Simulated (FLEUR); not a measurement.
# CePRuO: which magnetic order is lowest

Wanted: the moments of CePRuO and the energy of each order that was tried.

Program: FLEUR MaX-R8.1. Level of theory: PBE with U = 6 eV on Ce f; all-electron FLAPW, Dirac cores, scalar-relativistic bands. Results are calculated unless marked as measured.

**Measured values to reproduce.**

For CeRuPO, tetragonal ZrCuSiAs type (Sn-flux single crystal, 2 K), “Single crystal growth and anisotropy of CeRuPO” (2007, arxiv:0709.4144) gives, by SQUID magnetization hysteresis loop: moment (spontaneous moment along c) 0.3 μB [bulk spontaneous magnetization from hysteresis loop, below the 0.43 muB saturation value].

### Step 1. Set-up

Symmetry: P4/nmm, No. 129, tetragonal system. Conventional cell: a = 4.021 Å, b = 4.021 Å, c = 8.019 Å, α = 90.00°, β = 90.00°, γ = 90.00°. Ce has 4 O at 2.35 Å nearest. Nearest to P lie 4 Ru at 2.33 Å. Nearest to Ru lie 4 P at 2.33 Å. Nearest to O lie 4 Ce at 2.35 Å. Farther neighbours and most contacts between anions are not listed.

As a file:

```
Ce P Ru O
1.0
     4.02087    0.00000    0.00000
     0.00000    4.02087    0.00000
     0.00000    0.00000    8.01921
Ce P Ru O
2 2 2 2
Direct
  0.00000 0.50000 0.84906
  0.50000 0.00000 0.15094
  0.50000 0.00000 0.64705
  0.00000 0.50000 0.35295
  0.00000 0.00000 0.50000
  0.50000 0.50000 0.50000
  0.50000 0.50000 0.00000
  0.00000 0.00000 0.00000
```

The cell comes from a database of computed structures and need not be the stable phase.

### Step 2. Run 1 (ferro ++)

The parallel start comes first: it shows whether parallel moments hold. A Hubbard U acts on the open shell, since semilocal functionals spread its electrons too much.

The file n_mmp_mat seeds the f occupations with whole cubic orbitals by Hund's first rule, so that the U acts from the first pass. inpgen writes inp.xml from crystal.txt; cutoffs, mixing, functional, smearing and local orbitals are then set in the file. The k list default-1 (kpts.xml, not shown) is a Γ-centred 8×8×4 mesh; where the ranks do not divide the number of points, some are split in two of half the weight.

inp.xml

```
<?xml version="1.0" encoding="UTF-8" standalone="no"?>
<fleurInput fleurInputVersion="0.39">
   <comment>
      CePRuO
   </comment>
   <calculationSetup>
      <cutoffs Kmax="4.4" Gmax="13.2" GmaxXC="13.2" numbands="0"/>
      <scfLoop itmax="120" minDistance="0.0001" maxIterBroyd="15" imix="Anderson" alpha="0.05" precondParam="0.0" spinf="2.0" sdNocoIR="T"/>
      <coreElectrons ctail="T" frcor="F" kcrel="0" coretail_lmax="0"/>
      <xcFunctional name="pbe" relativisticCorrections="F"/>
      <magnetism jspins="2"/>
      <soc l_soc="F" theta="0.0" phi="0.0" spav="F"/>
      <expertModes spex="0" secvar="F"/>
      <geometryOptimization l_f="F" forcealpha="1.0" forcemix="BFGS" epsdisp="0.00001" epsforce="0.00001"/>
      <ldaU l_linMix="F" mixParam="0.05" spinf="1.0"/>
   </calculationSetup>
   <cell>
      <bzIntegration valenceElectrons="74.0" mode="hist" fermiSmearingEnergy="0.00183747">
         <kPointListSelection listName="default-1"/>
         <xi:include xmlns:xi="http://www.w3.org/2001/XInclude" href="kpts.xml"> </xi:include>
      </bzIntegration>
      <xi:include xmlns:xi="http://www.w3.org/2001/XInclude" href="sym.xml"> </xi:include>
      <bulkLattice scale="1.0">
         <bravaisMatrix>
            <row-1>    7.5983393031681530     0.0000000000000000     0.0000000000000000</row-1>
            <row-2>    0.0000000000000000     7.5983393031681530     0.0000000000000000</row-2>
            <row-3>    0.0000000000000000     0.0000000000000000    15.1541144151058127</row-3>
         </bravaisMatrix>
      </bulkLattice>
   </cell>
   <atomSpecies>
      <species name="Cerium (Ce1.000" element="Ce" atomicNumber="58">
         <mtSphere radius="2.76" gridPoints="913" logIncrement="0.014"/>
         <atomicCutoffs lmax="10" lnonsphr="8"/>
         <electronConfig flipSpins="F">
            <coreConfig>(1s1/2) (2s1/2) (2p1/2) (2p3/2) (3s1/2) (3p1/2) (3p3/2) (4s1/2) (3d3/2) (3d5/2) (4p1/2) (4p3/2) (4d3/2) (4d5/2)</coreConfig>
            <valenceConfig>(5s1/2) (5p1/2) (5p3/2) (6s1/2) (5d3/2) (5d5/2) (4f5/2) (4f7/2)</valenceConfig>
            <stateOccupation state="(5d3/2)" spinUp="0.2" spinDown="0.2"/>
            <stateOccupation state="(5d5/2)" spinUp="0.3" spinDown="0.3"/>
            <stateOccupation state="(4f5/2)" spinUp="0.4285714285714" spinDown="0.0"/>
            <stateOccupation state="(4f7/2)" spinUp="0.5714285714286" spinDown="0.0"/>
         </electronConfig>
         <energyParameters s="6" p="6" d="5" f="4"/>
         <ldaU l="3" U="6.0" J="0.0" l_amf="F"/>
         <lo type="SCLO" l="0" n="5" eDeriv="0"/>
         <lo type="SCLO" l="1" n="5" eDeriv="0"/>
      </species>
      <species name="Phosphorous (P)" element="P" atomicNumber="15">
         <mtSphere radius="1.7" gridPoints="563" logIncrement="0.02"/>
         <atomicCutoffs lmax="6" lnonsphr="4"/>
         <electronConfig flipSpins="F">
            <coreConfig>(1s1/2) (2s1/2) (2p1/2) (2p3/2)</coreConfig>
            <valenceConfig>(3s1/2) (3p1/2) (3p3/2)</valenceConfig>
            <stateOccupation state="(3p1/2)" spinUp="0.500000" spinDown="0.500000"/>
            <stateOccupation state="(3p3/2)" spinUp="1.000000" spinDown="1.000000"/>
         </electronConfig>
         <energyParameters s="3" p="3" d="3" f="4"/>
      </species>
      <species name="Ruthenium (Ru)" element="Ru" atomicNumber="44">
         <mtSphere radius="2.6" gridPoints="859" logIncrement="0.015"/>
         <atomicCutoffs lmax="10" lnonsphr="8"/>
         <electronConfig flipSpins="F">
            <coreConfig>(1s1/2) (2s1/2) (2p1/2) (2p3/2) (3s1/2) (3p1/2) (3p3/2) (4s1/2) (3d3/2) (3d5/2)</coreConfig>
            <valenceConfig>(4p1/2) (4p3/2) (5s1/2) (4d3/2) (4d5/2)</valenceConfig>
            <stateOccupation state="(5s1/2)" spinUp="0.500000" spinDown="0.500000"/>
            <stateOccupation state="(4d3/2)" spinUp="1.400000" spinDown="1.400000"/>
            <stateOccupation state="(4d5/2)" spinUp="2.100000" spinDown="2.100000"/>
         </electronConfig>
         <energyParameters s="5" p="5" d="4" f="4"/>
         <lo type="SCLO" l="1" n="4" eDeriv="0"/>
      </species>
      <species name="Oxygen (O)" element="O" atomicNumber="8">
         <mtSphere radius="1.56" gridPoints="517" logIncrement="0.021"/>
         <atomicCutoffs lmax="6" lnonsphr="4"/>
         <electronConfig flipSpins="F">
            <coreConfig>(1s1/2)</coreConfig>
            <valenceConfig>(2s1/2) (2p1/2) (2p3/2)</valenceConfig>
            <stateOccupation state="(2p1/2)" spinUp="0.666667" spinDown="0.666667"/>
            <stateOccupation state="(2p3/2)" spinUp="1.333333" spinDown="1.333333"/>
         </electronConfig>
         <energyParameters s="2" p="2" d="3" f="4"/>
      </species>
   </atomSpecies>
   <atomGroups>
      <atomGroup species="Cerium (Ce1.000">
         <relPos label="                   1">-1.000/4.000 1.000/4.000 -.1509370000</relPos>
         <relPos label="                   2">1.000/4.000 -1.000/4.000 .1509370000</relPos>
         <force calculate="T" relaxXYZ="TTT"/>
      </atomGroup>
      <atomGroup species="Phosphorous (P)">
         <relPos label="                   3">1.000/4.000 -1.000/4.000 -.3529500000</relPos>
         <relPos label="                   4">-1.000/4.000 1.000/4.000 .3529500000</relPos>
         <force calculate="T" relaxXYZ="TTT"/>
      </atomGroup>
      <atomGroup species="Ruthenium (Ru)">
         <relPos label="                   5">-1.000/4.000 -1.000/4.000 1.000/2.000</relPos>
         <relPos label="                   6">1.000/4.000 1.000/4.000 1.000/2.000</relPos>
         <force calculate="T" relaxXYZ="TTT"/>
      </atomGroup>
      <atomGroup species="Oxygen (O)">
         <relPos label="                   7">1.000/4.000 1.000/4.000 .0000000000</relPos>
         <relPos label="                   8">-1.000/4.000 -1.000/4.000 .0000000000</relPos>
         <force calculate="T" relaxXYZ="TTT"/>
      </atomGroup>
   </atomGroups>
   <output dos="F" band="F" slice="F">
      <bandDOS minEnergy="-.5*Htr" maxEnergy="0.5*Htr" sigma="0.015" storeEVData="T"/>
      <plotting iplot="0" polar="F">
         <plot TwoD="T" vec1="  1.0  0.0  0.0" vec2="  0.0  1.0  0.0" vec3="  0.0  0.0  1.0" zero="  0.0  0.0  0.0" file="plot"/>
      </plotting>
      <moessbauerParams electricFieldGradient="F" isomerShift="F" coreHyperfine="F" valenceHyperfine="F"/>
   </output>
</fleurInput>
```

crystal.txt

```
CePRuO
&input film=F cartesian=F /
4.02086800000  0.00000000000  0.00000000000
0.00000000000  4.02086800000  0.00000000000
0.00000000000  0.00000000000  8.01921200000
1.8897261246
1.0 1.0 1.0

8
58 0.00000000000  0.50000000000  0.84906300000 : 1.000
58 0.50000000000  0.00000000000  0.15093700000 : 1.000
15 0.50000000000  0.00000000000  0.64705000000
15 0.00000000000  0.50000000000  0.35295000000
44 0.00000000000  0.00000000000  0.50000000000
44 0.50000000000  0.50000000000  0.50000000000
8 0.50000000000  0.50000000000  0.00000000000
8 0.00000000000  0.00000000000  0.00000000000

&kpt div1=8 div2=8 div3=4 gamma=T /
```

On the command line:

```console
> OMP_NUM_THREADS=1 inpgen -f crystal.txt > inpgen.log  # inp.xml is then edited as shown
> OMP_NUM_THREADS=1 mpirun -n 4 fleur_MPI > fleur.log
```

What it wrote:

```text
Welcome to FLEUR        (www.flapw.de)
      MaX-Release 8.1          (www.max-centre.eu)

 ========== k-point set info ==========
 Selected k-point list: default-1
 k-point list type: mesh
 0 x 0 x 0
 Number of k points: 48

 ------------Calculation Setup---------------------------
 Number of MPI-tasks      :            4
 Number of PE/node        :            4
 Number of OMP-threads    :            1
 k-points in parallel     :            4
 pe's per k-point         :            1
 No of k-point loops      :           12
 Eigenvalue solver        :       lapack
 Number of basis functions:         1342
 Approximate size of matrices (H+S) per k-point:         0.027 GB
 --------------------------------------------------------
 Iteration:     1   Distance:      26.39285280 me/bohr^3
 Iteration:     2   Distance:      22.68106191 me/bohr^3
 Iteration:     3   Distance:      13.36539744 me/bohr^3
 Iteration:     4   Distance:      11.02822559 me/bohr^3
 Iteration:     5   Distance:       8.88136320 me/bohr^3
 Iteration:     6   Distance:       2.35331949 me/bohr^3
 Iteration:     7   Distance:       1.64652063 me/bohr^3
 Iteration:     8   Distance:       1.26478112 me/bohr^3
 Iteration:     9   Distance:       0.50532499 me/bohr^3
 Iteration:    10   Distance:       0.32833769 me/bohr^3
 Iteration:    11   Distance:       0.18247481 me/bohr^3
 Iteration:    12   Distance:       0.03542068 me/bohr^3
 Iteration:    13   Distance:       0.03642960 me/bohr^3
 Iteration:    14   Distance:       0.01200937 me/bohr^3
 Iteration:    15   Distance:       0.01168590 me/bohr^3
 Iteration:    16   Distance:       0.01007565 me/bohr^3
 Iteration:    17   Distance:       0.00458089 me/bohr^3
 Iteration:    18   Distance:       0.00246886 me/bohr^3
 Iteration:    19   Distance:       0.00122316 me/bohr^3
 Iteration:    20   Distance:       0.00050909 me/bohr^3
 Iteration:    21   Distance:       0.00034135 me/bohr^3
 Iteration:    22   Distance:       0.00020310 me/bohr^3
 Iteration:    23   Distance:       0.00009492 me/bohr^3

 ********************************************************************
 Run finished successfully
 Stop message:
   all done
 ********************************************************************

--- out.xml (last complete iteration) ---
<iteration numberForCurrentRun="   23" overallNumber="   23">
         [... left out ...]
         <bandgap value="0.0025312152" units="eV"/>
         <sumValenceSingleParticleEnergies value="-6.9156783481" units="Htr"/>
         <FermiEnergy value="0.4368348163" units="Htr"/>
         <valenceDensity>
            <mtCharges spin="1">
               <mtCharge atomType="1" total="5.3549361" s="1.0316570" p="2.8752605" d="0.3700211" f="1.0585692"/>
               <mtCharge atomType="2" total="0.9378014" s="0.3890147" p="0.5082093" d="0.0375778" f="0.0026491"/>
               <mtCharge atomType="3" total="6.7073192" s="0.2108265" p="3.2370632" d="3.2093708" f="0.0378812"/>
               <mtCharge atomType="4" total="2.5277277" s="0.7784362" p="1.7447947" d="0.0038196" f="0.0005649"/>
            </mtCharges>
            <mtCharges spin="2">
               <mtCharge atomType="1" total="4.3695104" s="1.0304243" p="2.8700830" d="0.3570494" f="0.0924023"/>
               <mtCharge atomType="2" total="0.9403523" s="0.3891492" p="0.5110444" d="0.0371699" f="0.0026397"/>
               <mtCharge atomType="3" total="6.7011587" s="0.2111678" p="3.2369060" d="3.2030021" f="0.0379383"/>
               <mtCharge atomType="4" total="2.5411227" s="0.7793179" p="1.7575799" d="0.0036067" f="0.0005196"/>
            </mtCharges>
            <spinDependentCharge spin="1" total="37.9964343" interstitial="6.9408655" mtSpheres="31.0555688"/>
            <spinDependentCharge spin="2" total="36.0035657" interstitial="6.8992773" mtSpheres="29.1042884"/>
            <totalCharge value="74.0000000000"/>
         </valenceDensity>
         [... left out ...]
         <allElectronCharges>
            <spinDependentCharge spin="1" total="125.9964343" interstitial="6.9483280" mtSpheres="119.0481063"/>
            <spinDependentCharge spin="2" total="124.0035656" interstitial="6.9067451" mtSpheres="117.0968206"/>
            <totalCharge value="249.9999999207"/>
         </allElectronCharges>
         <magneticMomentsInMTSpheres units="muBohr">
            <globalMagMoment atomType="1" vec="0.00000   0.00000   0.98543"/>
            <localMagMoment atomType="1" vec="0.00000   0.00000   0.98543"/>
            <globalMagMoment atomType="2" vec="0.00000   0.00000  -0.00255"/>
            <localMagMoment atomType="2" vec="0.00000   0.00000  -0.00255"/>
            <globalMagMoment atomType="3" vec="0.00000   0.00000   0.00616"/>
            <localMagMoment atomType="3" vec="0.00000   0.00000   0.00616"/>
            <globalMagMoment atomType="4" vec="0.00000   0.00000  -0.01340"/>
            <localMagMoment atomType="4" vec="0.00000   0.00000  -0.01340"/>
         </magneticMomentsInMTSpheres>
         <moessbauerParams unitsHFF="kG" unitsIS="e/bohr^3" unitsEFG="Htr/bohr^2">
         </moessbauerParams>
         <totalEnergy value="   -27629.5349165534" units="Htr">
            <sumOfEigenvalues value="   -16763.6440865800">
               <coreElectrons value="-16756.7284082319"/>
               <valenceElectrons value="-6.9156783481"/>
            </sumOfEigenvalues>
            <densityCoulombPotentialIntegral value="-45074.3273337929"/>
            <densityEffectivePotentialIntegral value="-46055.3620663933"/>
            <chargeDenXCDenIntegral value="-752.2839229994"/>
            <FockExchangeEnergyValence value="0.0000000000"/>
            <FockExchangeEnergyCore value="0.0000000000"/>
            <atomTypeDependentContributions atomType="1">
               <electronNucleiInteractionDifferentMTs value="21565.5411358096"/>
               <MadelungTerm value="-69.1885368172"/>
            </atomTypeDependentContributions>
            <atomTypeDependentContributions atomType="2">
               <electronNucleiInteractionDifferentMTs value="797.1460400192"/>
               <MadelungTerm value="-28.0420004311"/>
            </atomTypeDependentContributions>
            <atomTypeDependentContributions atomType="3">
               <electronNucleiInteractionDifferentMTs value="10960.6759627135"/>
               <MadelungTerm value="-27.3307641182"/>
            </atomTypeDependentContributions>
            <atomTypeDependentContributions atomType="4">
               <electronNucleiInteractionDifferentMTs value="176.0453240720"/>
               <MadelungTerm value="-8.0440402218"/>
            </atomTypeDependentContributions>
            <dftUCorrection value="-0.2084977318"/>
            <tkbTimesEntropy value="0.0008188657"/>
            <freeEnergy value="-27629.5357354192"/>
            <extrapolationTo0K value="-27629.5353259863"/>
         </totalEnergy>
         <ldaUDensityMatrix>
            <densityMatrixFor spin="1" atomType="1" uIndex="1" l="3" U="6.00000000" J="0.00000000">
               (+0.01433,+0.00000) (+0.00000,+0.00000) (+0.00000,+0.00000) (+0.00000,+0.00000) (+0.00067,+0.00000) (+0.00000,+0.00000) (+0.00000,+0.00000)
               (+0.00000,+0.00000) (+0.49977,+0.00000) (+0.00000,+0.00000) (+0.00000,+0.00000) (+0.00000,+0.00000) (-0.47107,+0.00000) (+0.00000,+0.00000)
               (+0.00000,+0.00000) (+0.00000,+0.00000) (+0.00912,+0.00000) (+0.00000,+0.00000) (+0.00000,+0.00000) (+0.00000,+0.00000) (+0.00067,+0.00000)
               (+0.00000,+0.00000) (+0.00000,+0.00000) (+0.00000,+0.00000) (+0.01213,+0.00000) (+0.00000,+0.00000) (+0.00000,+0.00000) (+0.00000,+0.00000)
               (+0.00067,+0.00000) (+0.00000,+0.00000) (+0.00000,+0.00000) (+0.00000,+0.00000) (+0.00912,+0.00000) (+0.00000,+0.00000) (+0.00000,+0.00000)
               (+0.00000,+0.00000) (-0.47107,+0.00000) (+0.00000,+0.00000) (+0.00000,+0.00000) (+0.00000,+0.00000) (+0.49977,+0.00000) (+0.00000,+0.00000)
               (+0.00000,+0.00000) (+0.00000,+0.00000) (+0.00067,+0.00000) (+0.00000,+0.00000) (+0.00000,+0.00000) (+0.00000,+0.00000) (+0.01433,+0.00000)
            </densityMatrixFor>
            <densityMatrixFor spin="2" atomType="1" uIndex="1" l="3" U="6.00000000" J="0.00000000">
               (+0.01322,+0.00000) (+0.00000,+0.00000) (+0.00000,+0.00000) (+0.00000,+0.00000) (+0.00039,+0.00000) (+0.00000,+0.00000) (+0.00000,+0.00000)
               (+0.00000,+0.00000) (+0.01826,+0.00000) (+0.00000,+0.00000) (+0.00000,+0.00000) (+0.00000,+0.00000) (+0.00962,+0.00000) (+0.00000,+0.00000)
               (+0.00000,+0.00000) (+0.00000,+0.00000) (+0.00880,+0.00000) (+0.00000,+0.00000) (+0.00000,+0.00000) (+0.00000,+0.00000) (+0.00039,+0.00000)
               (+0.00000,+0.00000) (+0.00000,+0.00000) (+0.00000,+0.00000) (+0.01184,+0.00000) (+0.00000,+0.00000) (+0.00000,+0.00000) (+0.00000,+0.00000)
               (+0.00039,+0.00000) (+0.00000,+0.00000) (+0.00000,+0.00000) (+0.00000,+0.00000) (+0.00880,+0.00000) (+0.00000,+0.00000) (+0.00000,+0.00000)
               (+0.00000,+0.00000) (+0.00962,+0.00000) (+0.00000,+0.00000) (+0.00000,+0.00000) (+0.00000,+0.00000) (+0.01826,+0.00000) (+0.00000,+0.00000)
               (+0.00000,+0.00000) (+0.00000,+0.00000) (+0.00039,+0.00000) (+0.00000,+0.00000) (+0.00000,+0.00000) (+0.00000,+0.00000) (+0.01322,+0.00000)
            </densityMatrixFor>
         </ldaUDensityMatrix>
         <ldaUDensityMatrixConvergence>
            <distance spin="1" distance="0.000002"/>
            <distance spin="2" distance="0.000000"/>
         </ldaUDensityMatrixConvergence>
         <densityConvergence units="me/bohr^3">
            <chargeDensity spin="1" distance="0.0000577516"/>
            <chargeDensity spin="2" distance="0.0000529020"/>
            <overallChargeDensity distance="0.0000570729"/>
            <spinDensity distance="0.0000949232"/>
         </densityConvergence>
      </iteration>
```

Run time: 4.9 min. Hardware: 4 MPI ranks of Intel Xeon 6975P-C (Granite Rapids), shared host; peak memory 0.69 GiB.

Spin moment in the muffin-tin sphere by atom:

```
atom  spin moment in the muffin-tin sphere (μB)
 Ce1                                      0.985
 Ce2                                      0.985
  P3                                     -0.003
  P4                                     -0.003
 Ru5                                      0.006
 Ru6                                      0.006
  O7                                     -0.013
  O8                                     -0.013
```

Numbers from this step:

```
free energy                                                       : -751837.9687 eV
program's band gap on this mesh (in a metal only a level spacing) : 0.002531 eV
magnetization                                                     : 1.993 μB
final state                                                       : ferromagnetic
```

After 23 cycles the largest moment stands at 0.985 μB.

[end of part 1 of 3]

[Logs and program files are shortened in this print: banners, set-up blocks, solver, clock and traceback lines can be left out without a mark of their own.]

[Logs are printed without paths, hosts, clocks, repeated set-up lines and the standing remarks that a program may print on its own settings, such as how far it seeks lower states.]

[Hosts, paths, dates, database ids (printed as entryN), source tags and the programs' standing remarks are cut or masked in the printed files.]

[Where a cell is said to come from a database of computed structures, the database is the Materials Project.]
